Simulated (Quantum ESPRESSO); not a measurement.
# Bands by layer and vacuum level of the (100) face of bcc Na (8-atom slab), part 4 of 9

Aim: the bands that angle-resolved photoemission would see on the (100) face of bcc Na (8-atom slab), and the vacuum level.

Quantum ESPRESSO 7.5; DFT, PBEsol, plane waves, ultrasoft GBRV pseudopotentials, scalar-relativistic.

So far, work function, upper face (eV): step 4 (planar potential and vacuum level) 2.63.

## 6. Bands by layer

The bands are solved at chosen points on the fixed potential, and their plane-wave coefficients give each state's share by layer.

Input file bands.in:

```
&control
  calculation = 'bands'
  prefix = 'pes'
  outdir = './tmp'
  pseudo_dir = './pp'
  verbosity = 'high'
/
&system
  ibrav = 0
  nat = 8
  ntyp = 1
  ecutwfc = 40.0
  ecutrho = 200.0
  occupations = 'smearing'
  nbnd = 54
  smearing = 'fd'
  degauss = 0.00367
/
&electrons
  conv_thr = 4.8e-08
  mixing_beta = 0.3
  electron_maxstep = 120
  mixing_mode = 'local-TF'
  diago_full_acc = .true.
/
ATOMIC_SPECIES
Na 22.9898 na_pbesol_v1.5.uspp.F.UPF
CELL_PARAMETERS angstrom
 4.281999840 0.000000000 0.000000000
 0.000000000 4.281999840 0.000000000
 0.000000000 0.000000000 27.987001080
ATOMIC_POSITIONS crystal
Na 1.000000000 1.000000000 0.765643860
Na 0.500000000 0.500000000 0.691231890
Na 1.000000000 1.000000000 0.615594820
Na 0.500000000 0.500000000 0.538249900
Na 1.000000000 1.000000000 0.461750100
Na 0.500000000 0.500000000 0.384405180
Na 1.000000000 1.000000000 0.308768110
Na 0.500000000 0.500000000 0.234356140
K_POINTS crystal
48
 0.50000000 0.50000000 0.00000000 1
 0.47500000 0.47500000 0.00000000 1
 0.45000000 0.45000000 0.00000000 1
 0.42500000 0.42500000 0.00000000 1
 0.40000000 0.40000000 0.00000000 1
 0.37500000 0.37500000 0.00000000 1
 ! [... 40 more points ...]
 0.50000000 0.42857143 0.00000000 1
 0.50000000 0.46428571 0.00000000 1
```

Started as:

```console
$ OMP_NUM_THREADS=1 mpirun -n 4 pw.x -nk 4 -in bands.in > bands.out
```

The log of the run:

```text
[banner, memory and clock lines left out]
Program PWSCF v.7.5 starts

          URL

     Atomic positions and unit cell read from directory:
     ./tmp/pes.save/

     Message from routine setup:
     using ibrav=0 with symmetry is DISCOURAGED, use correct ibrav instead

     G-vector sticks info

     bravais-lattice index     =            0
     lattice parameter (alat)  =       8.0918  a.u.
     unit-cell volume          =    3462.9503 (a.u.)^3
     number of atoms/cell      =            8
     number of atomic types    =            1
     number of electrons       =        72.00
     number of Kohn-Sham states=           54
     kinetic-energy cutoff     =      40.0000  Ry
     charge density cutoff     =     200.0000  Ry
     Exchange-correlation= SLA  PW   PSX  PSC
                           (   1   4  10   8   0   0   0)

     celldm(1)=   8.091807  celldm(2)=   0.000000  celldm(3)=   0.000000
     celldm(4)=   0.000000  celldm(5)=   0.000000  celldm(6)=   0.000000

     crystal axes: (cart. coord. in units of alat)
               a(1) = (   1.000000   0.000000   0.000000 )
               a(2) = (   0.000000   1.000000   0.000000 )
               a(3) = (   0.000000   0.000000   6.535965 )

     reciprocal axes: (cart. coord. in units 2 pi/alat)
               b(1) = (  1.000000  0.000000  0.000000 )
               b(2) = (  0.000000  1.000000  0.000000 )
               b(3) = (  0.000000  0.000000  0.153000 )

     PseudoPot. # 1 for Na read from file:
     ./pp/na_pbesol_v1.5.uspp.F.UPF
     Pseudo is Ultrasoft, Zval =  9.0
     Generated by new atomic code, or converted to UPF format
     Using radial grid of  819 points,  5 beta functions with:
                l(1) =   0
                l(2) =   0
                l(3) =   1
                l(4) =   1
                l(5) =   2
     Q(r) pseudized with  8 coefficients,  rinner =    1.250   1.250   1.250
                                                       1.250   1.250

     atomic species   valence    mass     pseudopotential
     Na                9.00    22.98980     Na( 1.00)

     16 Sym. Ops., with inversion, found ( 8 have fractional translation)

                                    s                        frac. trans.

      isym =  1     identity

 cryst.   s( 1) = (     1          0          0      )
                  (     0          1          0      )
                  (     0          0          1      )

 cart.    s( 1) = (  1.0000000  0.0000000  0.0000000 )
                  (  0.0000000  1.0000000  0.0000000 )
                  (  0.0000000  0.0000000  1.0000000 )

      isym =  2     180 deg rotation - cart. axis [0,0,1]

 cryst.   s( 2) = (    -1          0          0      )
                  (     0         -1          0      )
                  (     0          0          1      )

 cart.    s( 2) = ( -1.0000000  0.0000000  0.0000000 )
                  (  0.0000000 -1.0000000  0.0000000 )
                  (  0.0000000  0.0000000  1.0000000 )

      isym =  3     180 deg rotation - cart. axis [0,1,0]

 cryst.   s( 3) = (    -1          0          0      )    f =(  0.5000000 )
                  (     0          1          0      )       (  0.5000000 )
                  (     0          0         -1      )       (  0.0000000 )

 cart.    s( 3) = ( -1.0000000  0.0000000  0.0000000 )    f =(  0.5000000 )
                  (  0.0000000  1.0000000  0.0000000 )       (  0.5000000 )
                  (  0.0000000  0.0000000 -1.0000000 )       (  0.0000000 )

      isym =  4     180 deg rotation - cart. axis [1,0,0]

 cryst.   s( 4) = (     1          0          0      )    f =(  0.5000000 )
                  (     0         -1          0      )       (  0.5000000 )
                  (     0          0         -1      )       (  0.0000000 )

 cart.    s( 4) = (  1.0000000  0.0000000  0.0000000 )    f =(  0.5000000 )
                  (  0.0000000 -1.0000000  0.0000000 )       (  0.5000000 )
                  (  0.0000000  0.0000000 -1.0000000 )       (  0.0000000 )

      isym =  5     180 deg rotation - cart. axis [1,1,0]

 cryst.   s( 5) = (     0          1          0      )    f =(  0.5000000 )
                  (     1          0          0      )       (  0.5000000 )
                  (     0          0         -1      )       (  0.0000000 )

 cart.    s( 5) = (  0.0000000  1.0000000  0.0000000 )    f =(  0.5000000 )
                  (  1.0000000  0.0000000  0.0000000 )       (  0.5000000 )
                  (  0.0000000  0.0000000 -1.0000000 )       (  0.0000000 )

      isym =  6     180 deg rotation - cart. axis [1,-1,0]

 cryst.   s( 6) = (     0         -1          0      )    f =(  0.5000000 )
                  (    -1          0          0      )       (  0.5000000 )
                  (     0          0         -1      )       (  0.0000000 )

 cart.    s( 6) = (  0.0000000 -1.0000000  0.0000000 )    f =(  0.5000000 )
                  ( -1.0000000  0.0000000  0.0000000 )       (  0.5000000 )
                  (  0.0000000  0.0000000 -1.0000000 )       (  0.0000000 )

      isym =  7      90 deg rotation - cart. axis [0,0,-1]

 cryst.   s( 7) = (     0         -1          0      )
                  (     1          0          0      )
                  (     0          0          1      )

 cart.    s( 7) = (  0.0000000  1.0000000  0.0000000 )
                  ( -1.0000000  0.0000000  0.0000000 )
                  (  0.0000000  0.0000000  1.0000000 )

      isym =  8      90 deg rotation - cart. axis [0,0,1]

 cryst.   s( 8) = (     0          1          0      )
                  (    -1          0          0      )
                  (     0          0          1      )

 cart.    s( 8) = (  0.0000000 -1.0000000  0.0000000 )
                  (  1.0000000  0.0000000  0.0000000 )
                  (  0.0000000  0.0000000  1.0000000 )

      isym =  9     inversion

 cryst.   s( 9) = (    -1          0          0      )    f =(  0.5000000 )
[...]
cart.    s( 9) = ( -1.0000000  0.0000000  0.0000000 )    f =(  0.5000000 )
[...]
isym = 10     inv. 180 deg rotation - cart. axis [0,0,1]

 cryst.   s(10) = (     1          0          0      )    f =(  0.5000000 )
[...]
cart.    s(10) = (  1.0000000  0.0000000  0.0000000 )    f =(  0.5000000 )
[...]
isym = 11     inv. 180 deg rotation - cart. axis [0,1,0]

 cryst.   s(11) = (     1          0          0      )
[...]
cart.    s(11) = (  1.0000000  0.0000000  0.0000000 )
[...]
isym = 12     inv. 180 deg rotation - cart. axis [1,0,0]

 cryst.   s(12) = (    -1          0          0      )
[...]
k(   16) = (   0.1250000   0.1250000   0.0000000), wk =   0.0416667
[...]
cryst. coord.
[...]
k(   41) = (   0.5000000   0.2142857   0.0000000), wk =   0.0416667
        k(   42) = (   0.5000000   0.2500000   0.0000000), wk =   0.0416667
        k(   43) = (   0.5000000   0.2857143   0.0000000), wk =   0.0416667
        k(   44) = (   0.5000000   0.3214286   0.0000000), wk =   0.0416667
        k(   45) = (   0.5000000   0.3571429   0.0000000), wk =   0.0416667
        k(   46) = (   0.5000000   0.3928571   0.0000000), wk =   0.0416667
        k(   47) = (   0.5000000   0.4285714   0.0000000), wk =   0.0416667
        k(   48) = (   0.5000000   0.4642857   0.0000000), wk =   0.0416667

     Dense  grid:   165439 G-vectors     FFT dimensions: (  40,  40, 240)

     Smooth grid:   118393 G-vectors     FFT dimensions: (  36,  36, 216)

     Dynamical RAM for                 wfc:      12.19 MB

     Dynamical RAM for     wfc (w. buffer):      12.19 MB

     Dynamical RAM for           str. fact:       2.52 MB

     Dynamical RAM for           local pot:       0.00 MB

     Dynamical RAM for          nlocal pot:      23.48 MB

     Dynamical RAM for                qrad:       0.81 MB

     Dynamical RAM for          rho,v,vnew:      16.36 MB

     Dynamical RAM for           G-vectors:      10.37 MB

     Dynamical RAM for          h,s,v(r/c):       0.53 MB

     Dynamical RAM for          <psi|beta>:       0.09 MB

     Dynamical RAM for                 psi:      24.38 MB

     Dynamical RAM for                hpsi:      24.38 MB

     Dynamical RAM for                spsi:      24.38 MB

     Dynamical RAM for      wfcinit/wfcrot:      24.45 MB

     Dynamical RAM for           addusdens:      73.84 MB

     The potential is recalculated from file :
     ./tmp/pes.save/charge-density

     Starting wfcs are   40 randomized atomic wfcs +   14 random wfcs

     Band Structure Calculation
     Davidson diagonalization with overlap

     Computing kpt #:     1  of    12 on this pool

     Computing kpt #:     2  of    12 on this pool

     Computing kpt #:     3  of    12 on this pool

     Computing kpt #:     4  of    12 on this pool

     Computing kpt #:     5  of    12 on this pool

     Computing kpt #:     6  of    12 on this pool

     Computing kpt #:     7  of    12 on this pool

     Computing kpt #:     8  of    12 on this pool

     Computing kpt #:     9  of    12 on this pool

     Computing kpt #:    10  of    12 on this pool

     Computing kpt #:    11  of    12 on this pool

     Computing kpt #:    12  of    12 on this pool

     ethr =  6.67E-11,  avg # of iterations = 50.5

     End of band structure calculation

          k = 0.5000 0.5000 0.0000 ( 14888 PWs)   bands (ev):

   -53.3244 -53.3244 -52.9476 -52.9476 -52.9400 -52.9400 -52.9302 -52.9302
   -25.4143 -25.4143 -25.4027 -25.4027 -25.4027 -25.4027 -25.0409 -25.0409
   -25.0398 -25.0398 -25.0330 -25.0330 -25.0254 -25.0254 -25.0253 -25.0253
   -25.0226 -25.0226 -25.0184 -25.0184 -25.0138 -25.0138 -25.0076 -25.0076
     0.6797   0.6797   0.9328   0.9328   1.1178   1.1178   1.3963   1.3963
     1.4085   1.4085   1.8941   1.8941   2.0680   2.0680   2.4987   2.4987
     2.8664   2.8664   3.4830   3.4830   3.7656   3.7656

          k = 0.4750 0.4750 0.0000 ( 14870 PWs)   bands (ev):

   -53.3244 -53.3244 -52.9476 -52.9476 -52.9400 -52.9400 -52.9302 -52.9302
   -25.4143 -25.4143 -25.4027 -25.4027 -25.4027 -25.4027 -25.0408 -25.0408
   -25.0397 -25.0397 -25.0331 -25.0331 -25.0254 -25.0254 -25.0253 -25.0251
   -25.0225 -25.0225 -25.0185 -25.0184 -25.0138 -25.0137 -25.0077 -25.0076
     0.4544   0.6892   0.7151   0.9422   1.1314   1.1924   1.3501   1.4180
     1.4312   1.6216   1.8201   1.9574   2.0776   2.1028   2.4456   2.6962
     2.7959   2.8761   3.4044   3.6119   3.7507   3.7754

          k = 0.4500 0.4500 0.0000 ( 14866 PWs)   bands (ev):

   -53.3244 -53.3244 -52.9476 -52.9476 -52.9400 -52.9400 -52.9302 -52.9302
   -25.4143 -25.4143 -25.4026 -25.4026 -25.4026 -25.4026 -25.0407 -25.0405
   -25.0396 -25.0396 -25.0336 -25.0334 -25.0255 -25.0254 -25.0252 -25.0245
   -25.0225 -25.0223 -25.0190 -25.0183 -25.0137 -25.0133 -25.0077 -25.0076
[...]
2.9050   2.9925   3.1958   3.7983   3.8046   3.8054

          k = 0.4250 0.4250 0.0000 ( 14854 PWs)   bands (ev):

[...]
2.9531   2.9550   3.2877   3.7275   3.8534   3.9685

          k = 0.4000 0.4000 0.0000 ( 14844 PWs)   bands (ev):

[...]
3.0206   3.3497   3.4788   3.4958   3.9216   4.1829

          k = 0.3750 0.3750 0.0000 ( 14840 PWs)   bands (ev):

[...]
3.2793   3.3691   3.6240   3.7672   4.0094   4.0736

          k = 0.3500 0.3500 0.0000 ( 14862 PWs)   bands (ev):

[...]
3.6187   3.6822   3.8513   3.9007   4.1166   4.1501

          k = 0.3250 0.3250 0.0000 ( 14826 PWs)   bands (ev):

[...]
3.5339   3.9499   3.9666   4.1252   4.2435   4.3455

          k = 0.3000 0.3000 0.0000 ( 14802 PWs)   bands (ev):

[...]
3.4834   3.7210   4.0984   4.3899   4.6478   4.7290

          k = 0.2750 0.2750 0.0000 ( 14762 PWs)   bands (ev):

[...]
3.5353   3.6476   4.2667   4.5558   4.6054   4.7649

          k = 0.2500 0.2500 0.0000 ( 14756 PWs)   bands (ev):

[...]
3.7108   3.8311   4.4157   4.4274   4.5894   4.7414

          k = 0.2250 0.2250 0.0000 ( 14785 PWs)   bands (ev):

[...]
3.8982   4.0341   4.2551   4.3494   4.6909   4.9465

          k = 0.2000 0.2000 0.0000 ( 14771 PWs)   bands (ev):

[...]
4.0044   4.1959   4.2180   4.2566   4.9076   5.1713

          k = 0.1750 0.1750 0.0000 ( 14779 PWs)   bands (ev):

[...]
3.9294   4.0636   4.4109   4.4986   5.1448   5.4157

          k = 0.1500 0.1500 0.0000 ( 14793 PWs)   bands (ev):

[...]
3.9494   4.0126   4.6562   4.7602   5.3937   5.6796

          k = 0.1250 0.1250 0.0000 ( 14757 PWs)   bands (ev):

[...]
4.2289   4.2633   4.9190   5.0413   5.5742   5.5956

[...]
k = 0.5000 0.2143 0.0000 ( 14796 PWs)   bands (ev):

[...]
4.0107   4.0107   4.1801   4.1801   4.6835   4.6835

          k = 0.5000 0.2500 0.0000 ( 14838 PWs)   bands (ev):

[...]
3.7030   3.7030   4.0767   4.0767   4.4447   4.4447

          k = 0.5000 0.2857 0.0000 ( 14826 PWs)   bands (ev):

[...]
3.5481   3.5481   3.8093   3.8093   4.3956   4.3956

          k = 0.5000 0.3214 0.0000 ( 14866 PWs)   bands (ev):

[...]
3.3715   3.3715   3.7358   3.7358   4.0437   4.0437

          k = 0.5000 0.3571 0.0000 ( 14840 PWs)   bands (ev):

[...]
3.1797   3.1797   3.6152   3.6152   3.9347   3.9347

          k = 0.5000 0.3929 0.0000 ( 14848 PWs)   bands (ev):

[...]
3.2060   3.2060   3.3494   3.3494   4.0074   4.0074

          k = 0.5000 0.4286 0.0000 ( 14864 PWs)   bands (ev):

[...]
0.3287   0.3287   0.5927   0.5927   1.0788   1.0788   1.5454   1.5454
     1.7312   1.7312   1.8188   1.8188   2.2945   2.2945   2.5063   2.5063
     2.9977   2.9977   3.4180   3.4180   3.9044   3.9044

          k = 0.5000 0.4643 0.0000 ( 14888 PWs)   bands (ev):

   -53.3244 -53.3244 -52.9476 -52.9476 -52.9400 -52.9400 -52.9302 -52.9302
   -25.4143 -25.4143 -25.4027 -25.4027 -25.4026 -25.4026 -25.0408 -25.0408
   -25.0397 -25.0397 -25.0331 -25.0331 -25.0254 -25.0254 -25.0252 -25.0252
   -25.0225 -25.0225 -25.0185 -25.0185 -25.0137 -25.0137 -25.0077 -25.0077
     0.5499   0.5499   0.8087   0.8087   1.2680   1.2680   1.2871   1.2871
     1.5443   1.5443   1.9257   1.9257   2.0533   2.0533   2.5704   2.5704
     2.8470   2.8470   3.4997   3.4997   3.7746   3.7746

     XML data file, pseudopotentials, collected wavefunctions

                                        0.00s GPU  (     524 calls)
```

The job ended after 1.9 min (4 MPI ranks of Arm Neoverse V2, shared host; 7.8 min of CPU time).

A(k,E), total over k along the path and E. Zero: Fermi level.

Ten even steps from '_' (0.0 eV⁻¹) to '@' (8.5 eV⁻¹), each cell a mean:
```
++**##==--====++++--..______::--------::::----::..--%%++++++
****++======++++==::::......::==----::::::::::------==%%##++
####++++****++--....::::::::::::----::::::::::....----++%%##
@@##****++==::......__________..----::--::::------::::==**@@
##**++--::......__................----::::::..::::----==++##
::--::::................__..........------------::--==++++::
__..::::..........__..........__......==------======++--..__
____..::::............................::======++++==::______
______..::::........__......__........::--====--..__________
________..::::::....................::::..__________________
____________::::::::..........::::::::______________________
______________..::::::::::::::::::..________________________
__________________..::::::::::..____________________________
____________________________________________________________
____________________________________________________________
____________________________________________________________
____________________________________________________________
____________________________________________________________
____________________________________________________________
____________________________________________________________
____________________________________________________________
____________________________________________________________
```
Columns: k along the path (Å⁻¹) from 0 to 2.50; rows upwards: E (eV) from -7.7 to 3.18.

A(k,E), top over k along the path and E. Zero: Fermi level.

Ten even steps from '0' (0.00 eV⁻¹) to '9' (2.20 eV⁻¹), each cell a mean:
```
678544555310001323333443238656
665555654211111343233233434976
776665521122222233323332234488
976654222110001133333334322469
654321221112222113423222333456
132211112211111221343333344541
012211111111111112134344455200
001221111111111211124555531000
000122111111111111123332100000
000002221111111112221000000000
000000222221112222200000000000
000000012222222221000000000000
000000000112221100000000000000
000000000000000000000000000000
000000000000000000000000000000
000000000000000000000000000000
000000000000000000000000000000
000000000000000000000000000000
000000000000000000000000000000
000000000000000000000000000000
000000000000000000000000000000
000000000000000000000000000000
```
Columns: k along the path (Å⁻¹) from 0 to 2.50; rows upwards: E (eV) from -7.7 to 3.18.

A(k,E), middle over k along the path and E. Zero: Fermi level.

Values in eV⁻¹, 12 rows by 16 columns, each cell a mean:
```
1.46 1.61 1.01 1.18 1.31 0.44 0.14 0.34 0.78 0.66 0.56 0.57 0.63 1.03 1.89 1.45
2.55 1.75 1.69 1.35 0.52 0.27 0.25 0.26 0.67 0.76 0.65 0.63 0.60 0.58 1.39 2.59
2.16 1.48 0.83 0.42 0.34 0.29 0.27 0.28 0.37 0.91 0.76 0.74 0.81 0.92 1.18 2.09
0.43 0.75 0.54 0.37 0.31 0.31 0.30 0.30 0.32 0.47 1.13 1.10 1.05 1.37 1.39 0.44
0.07 0.39 0.69 0.53 0.43 0.37 0.31 0.33 0.42 0.51 0.83 1.44 1.35 0.80 0.15 0.07
0.03 0.05 0.35 0.73 0.54 0.55 0.54 0.56 0.52 0.69 0.56 0.16 0.11 0.06 0.04 0.03
0.02 0.02 0.04 0.18 0.61 0.74 0.76 0.75 0.68 0.34 0.06 0.04 0.03 0.03 0.02 0.02
0.01 0.01 0.02 0.03 0.05 0.11 0.17 0.14 0.07 0.03 0.02 0.02 0.02 0.01 0.01 0.01
0.01 0.01 0.01 0.01 0.02 0.02 0.02 0.02 0.02 0.01 0.01 0.01 0.01 0.01 0.01 0.01
0.01 0.01 0.01 0.01 0.01 0.01 0.01 0.01 0.01 0.01 0.01 0.01 0.01 0.01 0.01 0.01
0.01 0.01 0.01 0.01 0.01 0.01 0.01 0.01 0.01 0.01 0.01 0.01 0.00 0.01 0.01 0.01
0.00 0.00 0.00 0.00 0.00 0.00 0.00 0.00 0.00 0.00 0.00 0.00 0.00 0.00 0.00 0.00
```
Columns: k along the path (Å⁻¹) from 0 to 2.50; rows upwards: E (eV) from -7.7 to 3.18.

Peaks of A(k,E) at the labelled points: for each region the eleven nearest the zero at most, each over 6 % of that point's highest, and the highest may be left out; weight and spread sum the levels within three half widths or 0.3 eV, so near peaks share levels. Peaks of the spectral function, the first 40 of 61 rows:

```csv
point,weight on,E (eV),A (1/eV),weight near the peak,rms spread of levels (eV)
M,total,0.86,6.482,6,0.18
M,total,1.26,8.589,10,0.278
M,total,1.54,10.71,6,0.134
M,total,2.08,7.698,4,0.087
M,total,2.64,5.981,6,0.326
M,total,3,5.618,4,0.184
M,top,1.1,2.083,1.806,0.256
M,top,1.54,3.073,1.517,0.113
M,top,2.08,2.054,1.044,0.087
M,top,2.64,1.805,1.697,0.317
M,top,3,1.635,1.19,0.184
M,middle,0.84,3.065,2.64,0.204
M,middle,1.26,3.613,3.775,0.286
M,middle,1.54,3.386,2.267,0.143
M,middle,2.08,3.068,1.653,0.087
M,middle,2.64,1.789,1.87,0.328
M,middle,3,1.449,1.076,0.183
Γ,total,-3.04,2.72,2,0.142
Γ,total,-2.78,2.816,2,0.142
Γ,total,-2.26,2.49,1,0
Γ,total,-1.56,2.369,1,0
Γ,total,-0.74,2.323,1,0
Γ,total,0.14,2.312,1,0
Γ,total,1,2.316,1,0
Γ,total,1.92,2.473,2,0.217
Γ,total,2.34,2.468,2,0.217
Γ,top,-2.78,0.805,0.456,0.131
Γ,top,-2.26,0.77,0.317,0
Γ,top,-1.56,0.623,0.259,0
Γ,top,-0.74,0.683,0.294,0
Γ,top,0.14,0.787,0.345,0
Γ,top,1,0.732,0.318,0
Γ,top,1.92,0.745,0.484,0.207
Γ,top,2.34,0.459,0.484,0.207
Γ,middle,-3.04,1.346,0.759,0.121
Γ,middle,-2.26,0.865,0.353,0
Γ,middle,-1.56,0.888,0.383,0
Γ,middle,-0.74,0.568,0.237,0
Γ,middle,0.14,0.634,0.277,0
Γ,middle,1,0.55,0.238,0
```

States with weight above 0.08 nearest the zero at M of the zone, within the window kept, -3.1 to 3.3 eV (levels that the program groups as degenerate share a row):

```csv
E (eV),"weight, total","weight, top","weight, middle"
0.82,2.00,0.28,1.15
1.08,2.00,0.64,0.36
1.26,2.00,0.30,1.13
1.54,2.00,0.60,0.41
1.55,2.00,0.62,0.72
2.04,2.00,0.54,0.86
2.21,2.00,0.51,0.79
2.64,2.00,0.62,0.58
3.01,2.00,0.57,0.50
```

States with weight above 0.08 nearest the zero at Γ of the zone, within the window kept, -3.1 to 3.3 eV (levels that the program groups as degenerate share a row):

```csv
E (eV),"weight, total","weight, top","weight, middle"
-3.05,1.00,0.14,0.58
-2.77,1.00,0.32,0.18
-2.25,1.00,0.32,0.35
-1.55,1.00,0.26,0.38
-0.74,1.00,0.29,0.24
0.14,1.00,0.34,0.28
1.00,1.00,0.32,0.24
1.91,1.00,0.32,0.19
2.35,1.00,0.17,0.12
```

States with weight above 0.08 nearest the zero at X of the zone, within the window kept, -3.1 to 3.3 eV (levels that the program groups as degenerate share a row):

```csv
E (eV),"weight, total","weight, top","weight, middle"
-0.98,2.00,0.28,1.15
-0.71,2.00,0.63,0.37
-0.20,2.00,0.62,0.73
0.47,2.00,0.53,0.75
1.29,2.00,0.62,0.44
2.18,2.00,0.66,0.60
3.03,2.00,0.64,0.47
```

(Continued in part 5 of 9.)

[Logs are printed without paths, hosts, clocks, repeated set-up lines and the standing remarks that a program may print on its own settings, such as how far it seeks lower states.]

[Hosts, paths, dates, database ids (printed as entryN), source tags and the programs' standing remarks are cut or masked in the printed files.]

[Maps of the electrostatic potential energy from the unnamed code leave out the sawtooth potential of an applied field or a dipole correction, so their vacuum need not be flat; work functions include it.]
